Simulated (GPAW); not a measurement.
## Angle-resolved view of monolayer T-SnSe2, strain +2 %

Wanted: the bands by layer, the work function or ionisation potential, and valence spectra of monolayer T-SnSe2, strain +2 %. Spin–orbit coupling is left out of the bands unless a step names it.

Calculated with GPAW 26.7.0; DFT, PBEsol, PAW datasets of GPAW, plane waves, scalar-relativistic.

### Step 1. The starting structure

The cell holds 3 atoms: 2 Se and 1 Sn. Cell: a = 3.887 Å, b = 3.887 Å, c = 18.056 Å, α = 90.0°, β = 90.0°, γ = 120.0°. It derives from SnSe2. How the cell was made: sheets cut from a layered crystal; 1 sheet; biaxial strain (%): 2. Regions: L1, 1 atom (1 Se); L2, 1 atom (1 Sn); L3, 1 atom (1 Se). Vacuum lies along c.

As a file:

```cif
data_structure
_symmetry_space_group_name_H-M 'P 1'
_symmetry_Int_Tables_number 1
_cell_length_a 3.8872
_cell_length_b 3.8872
_cell_length_c 18.0557
_cell_angle_alpha 90.000
_cell_angle_beta 90.000
_cell_angle_gamma 120.000
_cell_volume 236.28
loop_
_atom_site_label
_atom_site_type_symbol
_atom_site_fract_x
_atom_site_fract_y
_atom_site_fract_z
_atom_site_occupancy
Se1 Se 0.33333 0.66667 0.58462 1
Sn2 Sn 0.00000 0.00000 0.50000 1
Se3 Se 0.66667 0.33333 0.41538 1
```

### Step 2. Relaxing the atoms

Levels and vacuum steps follow bond lengths, so the atoms are relaxed first.

run.py reads:

```python
import json
import numpy as np
from ase import Atoms
from ase.parallel import paropen
from gpaw import GPAW, PW, FermiDirac, Mixer, MixerDif, setup_paths
from ase.constraints import FixAtoms
from ase.optimize import BFGS

setup_paths.insert(0, '.')
atoms = Atoms(['Se', 'Sn', 'Se'],
              cell=[[3.88722, 0.0, 0.0], [-1.94361, 3.366431, 0.0], [0.0, 0.0, 18.055728]],
              scaled_positions=[[0.333333, 0.666667, 0.584619], [0.0, 0.0, 0.5], [0.666667, 0.333333, 0.415381]],
              pbc=(True, True, True))
params = dict(mode=PW(420),
              xc='PBEsol',
              kpts={'size': (6, 6, 1), 'gamma': True},
              occupations=FermiDirac(0.02),
              nbands=-8,
              maxiter=200,
              txt='gs.txt',
              mixer=Mixer(0.05, 8, 80))
atoms.calc = calc = GPAW(**params)
opt = BFGS(atoms, trajectory='relax.traj', logfile='relax.log')
done = opt.run(fmax=0.03, steps=45)
atoms.get_potential_energy()
ef = calc.get_fermi_level()
nk, ns = len(calc.get_ibz_k_points()), calc.get_number_of_spins()
out = dict(free=atoms.get_potential_energy(force_consistent=True), ef=ef, nel=calc.get_number_of_electrons(), cell=atoms.cell[:], frac=atoms.get_scaled_positions(wrap=False),
           eig=[[calc.get_eigenvalues(k, s) for k in range(nk)] for s in range(ns)], forces=atoms.get_forces(apply_constraint=False), done=bool(done))
out['v'] = calc.get_electrostatic_potential().mean(axis=(0, 1))
with paropen('out.json', 'w') as f:
    json.dump(out, f, default=lambda a: a.tolist())
```

Started as:

```console
gpaw-setup -f PBEsol Se > setup.log
gpaw-setup -f PBEsol Sn > setup.log
OMP_NUM_THREADS=1 mpirun -n 2 gpaw python run.py > run.log
```

Numbers of over 12 decimals in the logs are rounded to 6 here.

The program printed:

```text
__  _  _
 | _ |_)|_||  |
 |__||  | ||/\| - 26.7.0

units:  Angstrom and eV
cores:  2
OpenMP: True

Versions:

Paths:
        _gpaw.cpython-312-x86_64-linux-gnu.so

Git-hashes:

OMP_NUM_THREADS: 1

Environment variables:
  GPAW_CPUPY:          False
  GPAW_DEBUG:          False
  GPAW_MPI_BACKEND:    cgpaw
  GPAW_MPI_OPTIONS:    None
  GPAW_NO_C_EXTENSION: False
  GPAW_NO_GPU_MPI:     False
  GPAW_TRACE:          False
  GPAW_USE_GPUS:       False

Input parameters:
  mode=PW(ecut=420.0),
  kpts=MonkhorstPack(size=(6, 6, 1), gamma=True),
  maxiter=200,
  mixer=Pulay(name='pulay', nmaxold=8, beta=0.05, weight=80, sigma=0.015, g_ss=None),
  nbands=-8,
  occupations=Occupations(name='fermi-dirac', width=0.02, fixmagmom=False),
  xc=XC(name='PBEsol')

Diagonalizing LCAO Hamiltonian
Converting LCAO to pw mode

         Se

       Sn
             Se

Atoms  # Å, Bohr magnetons
|   | symbol |         x |        y |         z |    initial magnetic moments |
|---|--------|-----------|----------|-----------|-----------------------------|
| 0 |     Se | -0.000002 | 2.244288 | 10.555722 | ( 0.0000,  0.0000,  0.0000) |
| 1 |     Sn |  0.000000 | 0.000000 |  9.027864 | ( 0.0000,  0.0000,  0.0000) |
| 2 |     Se |  1.943612 | 1.122143 |  7.500006 | ( 0.0000,  0.0000,  0.0000) |

Unit cell  # Å
| periodic |         x |        y |         z |   lengths |     angles |
|----------|-----------|----------|-----------|-----------|------------|
|      yes |  3.887220 | 0.000000 |  0.000000 |  3.887220 |  90.000000 |
|      yes | -1.943610 | 3.366431 |  0.000000 |  3.887220 |  90.000000 |
|      yes |  0.000000 | 0.000000 | 18.055728 | 18.055728 | 120.000002 |

Number of symmetries: 2
Symmetry operations  # r_c * U_cc + t_c -> r_c
|   | kind |            matrix            |
|---|------|------------------------------|
| 0 |  E   |  1, 0, 0,  0, 1, 0,  0, 0, 1 |
| 1 |  i   | -1, 0, 0,  0,-1, 0,  0, 0,-1 |

BZ-sampling:
  Number of BZ points: 36
  Number of IBZ points: 20

  Monkhorst-Pack size: [6, 6, 1]
  Monkhorst-Pack shift: [0.083333, 0.083333, 0.0]

K-points  # in reciprocal-cell coordinates
|     |                                coordinates |     weight |
|-----|--------------------------------------------|------------|
|   0 | (  0.00000000,   0.00000000,   0.00000000) | 0.02777778 |
|   1 | (  0.00000000,   0.16666667,   0.00000000) | 0.05555556 |
|   2 | (  0.00000000,   0.33333333,   0.00000000) | 0.05555556 |
|   3 | (  0.00000000,   0.50000000,   0.00000000) | 0.02777778 |
|   4 | (  0.16666667,  -0.33333333,   0.00000000) | 0.05555556 |
|   5 | (  0.16666667,  -0.16666667,   0.00000000) | 0.05555556 |
|   6 | (  0.16666667,   0.00000000,   0.00000000) | 0.05555556 |
|   7 | (  0.16666667,   0.16666667,   0.00000000) | 0.05555556 |
|   8 | (  0.16666667,   0.33333333,   0.00000000) | 0.05555556 |
|   9 | (  0.16666667,   0.50000000,   0.00000000) | 0.05555556 |
| ... |                                            |            |
|  19 | (  0.50000000,   0.50000000,   0.00000000) | 0.02777778 |

Plane wave coefficients: 4693
Cutoff: 420.0 eV

Spin-components: 1 (collinear spins)
Bands:           21
Projectors:      16
Spin-degeneracy: 2
Datatype:        complex128

  Storage: CPU
  Wave functions: 31_536_960 bytes (15_768_480 per core)
  Projectors: 34_540_480 bytes (17_270_240 per core)

Parallelization:
  kpt:    2
  domain: 1
  band:   1

Density:
  Valence electrons: 26.0
  Components: 1
  Grid points: [20 20 90]
  Charge: 0.0  # |e|

Potential:
  Grid points: [20 20 90]

species:
  Se:
    name:    Selenium
    Z:       34.0
    valence: 6
    core:    28
    charge:  0.0  # [|e|]
    compensation charges:
      type: gauss
      rc: 0.27  # [Å]
      lmax: 2
    cutoffs:
      filter: 1.77  # [Å]
      core: 2.67  # [Å]
    projectors
    | kind |    occ | energy [eV] | rcut [Å] |
    |------|--------|-------------|----------|
    |   4s |  2.000 |     -17.281 |    0.847 |
    |   4p |  4.000 |      -6.511 |    1.005 |
    |    s |        |       9.930 |    0.847 |
    |    p |        |      20.700 |    1.005 |
    |    d |        |       0.000 |    0.847 |

    Using partial waves for Se as LCAO basis

  Sn:
    name:    Tin
    Z:       50.0
    valence: 14
    core:    36
    charge:  0.0  # [|e|]
    compensation charges:
      type: gauss
      rc: 0.38  # [Å]
      lmax: 2
    cutoffs:
      filter: 2.23  # [Å]
      core: 2.35  # [Å]
    projectors
    | kind |    occ | energy [eV] | rcut [Å] |
    |------|--------|-------------|----------|
    |   5s |  2.000 |     -10.584 |    1.201 |
    |   5p |  2.000 |      -3.711 |    1.270 |
    |   4d | 10.000 |     -25.798 |    1.185 |
    |    s |        |      16.628 |    1.201 |
    |    p |        |      23.501 |    1.270 |
    |    d |        |       1.413 |    1.185 |

    Using partial waves for Sn as LCAO basis

Reference energy: -300052.566556  # eV

eigensolver:
  PPCG
  Converge bands: occupied
  niter=2

density mixing:
  Pulay-Mixer
  Linear mixing parameters: 0.05
  Old densities: 8
  Fourier metric: weight=80, sigma=0.015

occupation numbers:
  Fermi-Dirac:
    width: 0.0200  # eV

poisson solver:
  ecut: 3360.0  # eV

xc functional:
  name: PBEsol with 2 nearest neighbor stencil

Initialization done in: 2.861 s

convergence criteria:
- Maximum [total energy] change in last 3 cyles: 0.0005 eV / valence electron
- Maximum integral of absolute [dens]ity change: 0.0001 electrons / valence electron
- Maximum integral of absolute [eigenst]ate change: 4e-08 eV^2 / valence electron
maximum number of iterations: 200

SCF iterations
|iter     |     time |      energy | eigst |  dens |
|---------|----------|-------------|-------|-------|
|iter:   1|          |  -13.244249 | +0.03 |       |
|iter:   2|          |  -13.193168 | -1.99 | -1.23 |
|iter:   3|          |  -13.005288 | -2.03 | -1.27 |
|iter:   4|          |  -12.997375 | -2.93 | -1.52 |
|iter:   5|          |  -12.986625 | -3.11 | -1.65 |
|iter:   6|          |  -12.985312c| -3.70 | -2.02 |
|iter:   7|          |  -12.984090c| -4.16 | -2.53 |
|iter:   8|          |  -12.984113c| -5.28 | -3.11 |
|iter:   9|          |  -12.984097c| -5.83 | -3.17 |
|iter:  10|          |  -12.984099c| -6.46 | -3.81 |
|iter:  11|          |  -12.984100c| -6.58 | -3.83 |
|iter:  12|          |  -12.984100c| -7.64c| -4.58c|

Converged in 12 steps
SCF loop duration: 14.422 s (1.202 s/step)
Energy contributions relative to reference atoms: (reference = -300052.566556)

Energy contributions:
  Kinetic:          20.720323
  Coulomb:         -19.423962
  Zero:             -0.121380
[...]
|iter:   2|          |  -12.986045c| -6.21 | -3.05 |
|iter:   3|          |  -12.985808c| -5.23 | -3.13 |
|iter:   4|          |  -12.985762c| -6.16 | -3.54 |
|iter:   5|          |  -12.985758c| -6.90 | -3.95 |
|iter:   6|          |  -12.985755c| -6.93 | -3.84 |
|iter:   7|          |  -12.985755c| -7.52c| -4.39c|

Converged in 7 steps
SCF loop duration: 7.684 s (1.098 s/step)
Energy contributions relative to reference atoms: (reference = -300052.566556)

Energy contributions:
  Kinetic:          20.380625
  Coulomb:         -19.138632
  Zero:             -0.124554
  External:          0.000000
  Xc:              -14.103194
  Entropy:          -0.000000
  Spinorbit:         0.000000
  ----------------------------
  Free energy:     -12.985755
  Extrapolated:    -12.985755

dipole moment: (-6.493096, -11.246371, 0.001061)  # |e|*Ang

Fermi level: -2.188
Eigenvalues  # (at kpt = [0.000, 0.000, 0.000])
| band index |      eig [eV] | occ [0-2] |
|------------|---------------|-----------|
[...]
|        ... |               |           |
[...]
Gap: 0.903 eV
Transition (v -> c):
  (s=0, k=5, n=12, [0.17, -0.17, 0.00]) -> (s=0, k=3, n=13, [0.00, 0.50, 0.00])
Direct/indirect transitions are different
Direct gap: 1.159 eV
Transition at: (s=0, k=16, n=12, [0.50, 0.00, 0.00])

Forces  # eV/Ang
|        x |        y |        z |
|----------|----------|----------|
|  0.00001 | -0.00000 |  0.22647 |  # Se   0
|  0.00000 |  0.00000 |  0.00000 |  # Sn   1
| -0.00001 |  0.00000 | -0.22647 |  # Se   2

Force computation time: 0.117  # s

         Se

       Sn
             Se

Atoms  # Å, Bohr magnetons
|   | symbol |         x |         y |         z |    initial magnetic moments |
|---|--------|-----------|-----------|-----------|-----------------------------|
| 0 |     Se | -0.000001 |  2.244288 | 10.594290 | ( 0.0000,  0.0000,  0.0000) |
| 1 |     Sn | -0.000000 | -0.000000 |  9.027864 | ( 0.0000,  0.0000,  0.0000) |
| 2 |     Se |  1.943611 |  1.122143 |  7.461438 | ( 0.0000,  0.0000,  0.0000) |

Unit cell  # Å
| periodic |         x |        y |         z |   lengths |     angles |
|----------|-----------|----------|-----------|-----------|------------|
|      yes |  3.887220 | 0.000000 |  0.000000 |  3.887220 |  90.000000 |
|      yes | -1.943610 | 3.366431 |  0.000000 |  3.887220 |  90.000000 |
|      yes |  0.000000 | 0.000000 | 18.055728 | 18.055728 | 120.000002 |

Initialization done in: 0.282 s

convergence criteria:
- Maximum [total energy] change in last 3 cyles: 0.0005 eV / valence electron
- Maximum integral of absolute [dens]ity change: 0.0001 electrons / valence electron
- Maximum integral of absolute [eigenst]ate change: 4e-08 eV^2 / valence electron
maximum number of iterations: 200

SCF iterations
|iter     |     time |      energy | eigst |  dens |
|---------|----------|-------------|-------|-------|
|iter:   1|          |  -13.027849 | -2.73 |       |
|iter:   2|          |  -13.018743 | -4.20 | -2.05 |
|iter:   3|          |  -12.995130 | -3.24 | -2.13 |
|iter:   4|          |  -12.990709 | -4.18 | -2.53 |
|iter:   5|          |  -12.989965c| -4.62 | -2.96 |
|iter:   6|          |  -12.989710c| -4.71 | -2.81 |
|iter:   7|          |  -12.989676c| -5.79 | -3.31 |
|iter:   8|          |  -12.989661c| -6.20 | -3.36 |
|iter:   9|          |  -12.989660c| -7.41c| -4.08c|

Converged in 9 steps
SCF loop duration: 10.301 s (1.145 s/step)
Energy contributions relative to reference atoms: (reference = -300052.566556)

Energy contributions:
  Kinetic:          17.459594
  Coulomb:         -16.758269
  Zero:             -0.120092
  External:          0.000000
  Xc:              -13.570893
  Entropy:          -0.000000
  Spinorbit:         0.000000
  ----------------------------
  Free energy:     -12.989660
  Extrapolated:    -12.989660

dipole moment: (-6.494236, -11.248346, 0.000624)  # |e|*Ang

Fermi level: -2.149
Eigenvalues  # (at kpt = [0.000, 0.000, 0.000])
| band index |      eig [eV] | occ [0-2] |
|------------|---------------|-----------|
[...]
|        ... |               |           |
[...]
Gap: 0.818 eV
Transition (v -> c):
  (s=0, k=5, n=12, [0.17, -0.17, 0.00]) -> (s=0, k=3, n=13, [0.00, 0.50, 0.00])
Direct/indirect transitions are different
Direct gap: 1.098 eV
Transition at: (s=0, k=19, n=12, [0.50, 0.50, 0.00])

Forces  # eV/Ang
|        x |        y |        z |
|----------|----------|----------|
|  0.00000 | -0.00000 | -0.09428 |  # Se   0
|  0.00000 |  0.00000 |  0.00000 |  # Sn   1
| -0.00000 |  0.00000 |  0.09428 |  # Se   2

Force computation time: 0.108  # s

         Se

       Sn
             Se

Atoms  # Å, Bohr magnetons
|   | symbol |         x |         y |         z |    initial magnetic moments |
|---|--------|-----------|-----------|-----------|-----------------------------|
| 0 |     Se | -0.000001 |  2.244288 | 10.584002 | ( 0.0000,  0.0000,  0.0000) |
| 1 |     Sn | -0.000000 | -0.000000 |  9.027864 | ( 0.0000,  0.0000,  0.0000) |
| 2 |     Se |  1.943611 |  1.122143 |  7.471726 | ( 0.0000,  0.0000,  0.0000) |

Unit cell  # Å
| periodic |         x |        y |         z |   lengths |     angles |
|----------|-----------|----------|-----------|-----------|------------|
|      yes |  3.887220 | 0.000000 |  0.000000 |  3.887220 |  90.000000 |
|      yes | -1.943610 | 3.366431 |  0.000000 |  3.887220 |  90.000000 |
|      yes |  0.000000 | 0.000000 | 18.055728 | 18.055728 | 120.000002 |

Initialization done in: 0.298 s

convergence criteria:
- Maximum [total energy] change in last 3 cyles: 0.0005 eV / valence electron
- Maximum integral of absolute [dens]ity change: 0.0001 electrons / valence electron
- Maximum integral of absolute [eigenst]ate change: 4e-08 eV^2 / valence electron
maximum number of iterations: 200

SCF iterations
|iter     |     time |      energy | eigst |  dens |
|---------|----------|-------------|-------|-------|
|iter:   1|          |  -12.994104c| -3.82 |       |
|iter:   2|          |  -12.993318c| -5.27 | -2.58 |
|iter:   3|          |  -12.991284c| -4.28 | -2.66 |
|iter:   4|          |  -12.990869c| -5.19 | -3.07 |
|iter:   5|          |  -12.990839c| -6.13 | -3.45 |
|iter:   6|          |  -12.990818c| -6.05 | -3.38 |
|iter:   7|          |  -12.990818c| -7.76c| -3.91 |
|iter:   8|          |  -12.990817c| -7.36 | -3.94 |
|iter:   9|          |  -12.990817c| -8.32c| -4.63c|

Converged in 9 steps
SCF loop duration: 9.584 s (1.065 s/step)
Energy contributions relative to reference atoms: (reference = -300052.566556)

Energy contributions:
  Kinetic:          18.387208
  Coulomb:         -17.526427
  Zero:             -0.121563
  External:          0.000000
  Xc:              -13.730035
  Entropy:          -0.000000
  Spinorbit:         0.000000
  ----------------------------
  Free energy:     -12.990817
  Extrapolated:    -12.990817

dipole moment: (-6.493948, -11.247846, -0.000013)  # |e|*Ang

Fermi level: -2.155
Eigenvalues  # (at kpt = [0.000, 0.000, 0.000])
| band index |      eig [eV] | occ [0-2] |
|------------|---------------|-----------|
[...]
|        ... |               |           |
[...]
|         13 |        -1.106 |     0.000 |
|         14 |         0.307 |     0.000 |
|         15 |         1.928 |     0.000 |
|         16 |         1.928 |     0.000 |
|         17 |         3.135 |     0.000 |
|         18 |         3.372 |     0.000 |
|         19 |         4.174 |     0.000 |
|         20 |         5.486 |     0.000 |

Gap: 0.843 eV
Transition (v -> c):
  (s=0, k=5, n=12, [0.17, -0.17, 0.00]) -> (s=0, k=3, n=13, [0.00, 0.50, 0.00])
Direct/indirect transitions are different
Direct gap: 1.116 eV
Transition at: (s=0, k=19, n=12, [0.50, 0.50, 0.00])

Forces  # eV/Ang
|        x |        y |        z |
|----------|----------|----------|
|  0.00000 | -0.00000 | -0.01333 |  # Se   0
|  0.00000 |  0.00000 |  0.00000 |  # Sn   1
| -0.00000 |  0.00000 |  0.01333 |  # Se   2

Force computation time: 0.113  # s
```

The job ended after 48 s (2 MPI ranks of Intel Xeon at 2.80GHz (Skylake/Cascade Lake), shared host; 94 s of CPU time).

The steps of the relaxation:

```tsv
step	energy less that of the first step (eV)	largest force (eV/Å)
1	0.0000	0.2495
2	-0.0017	0.2265
3	-0.0056	0.0943
4	-0.0067	0.0133
```

The atoms that moved most (Å):

```tsv
atom	dx	dy	dz	length
Se3	0.000	0.000	-0.028	0.028
Se1	0.000	0.000	0.028	0.028
```

Final coordinates:

```xyz
3
Lattice="3.8872 0.0000 0.0000 -1.9436 3.3664 0.0000 0.0000 0.0000 18.0557" Properties=species:S:1:pos:R:3
Se    0.0000    2.2443   10.5840
Sn    0.0000    0.0000    9.0279
Se    1.9436    1.1221    7.4717
```

This step gave:

```
free energy                                                         : -12.99 eV
Fermi energy                                                        : -2.155 eV
gap on the k-mesh                                                   : 0.8427 eV
ionisation potential, upper face                                    : 6.191 eV
upper vacuum level less the lowest empty level (Kohn–Sham affinity) : 5.348 eV
ionisation potential, lower face                                    : 6.191 eV
```

The relaxation ends 2.2 meV an atom lower, with a reported largest force of 0.013 eV/Å.

[end of part 1 of 2]

[Logs are printed without paths, hosts, clocks, repeated set-up lines and the standing remarks that a program may print on its own settings, such as how far it seeks lower states.]

[Hosts, paths, dates, database ids (printed as entryN), source tags and the programs' standing remarks are cut or masked in the printed files.]

[Maps of the electrostatic potential energy from the unnamed code leave out the sawtooth potential of an applied field or a dipole correction, so their vacuum need not be flat; work functions include it.]
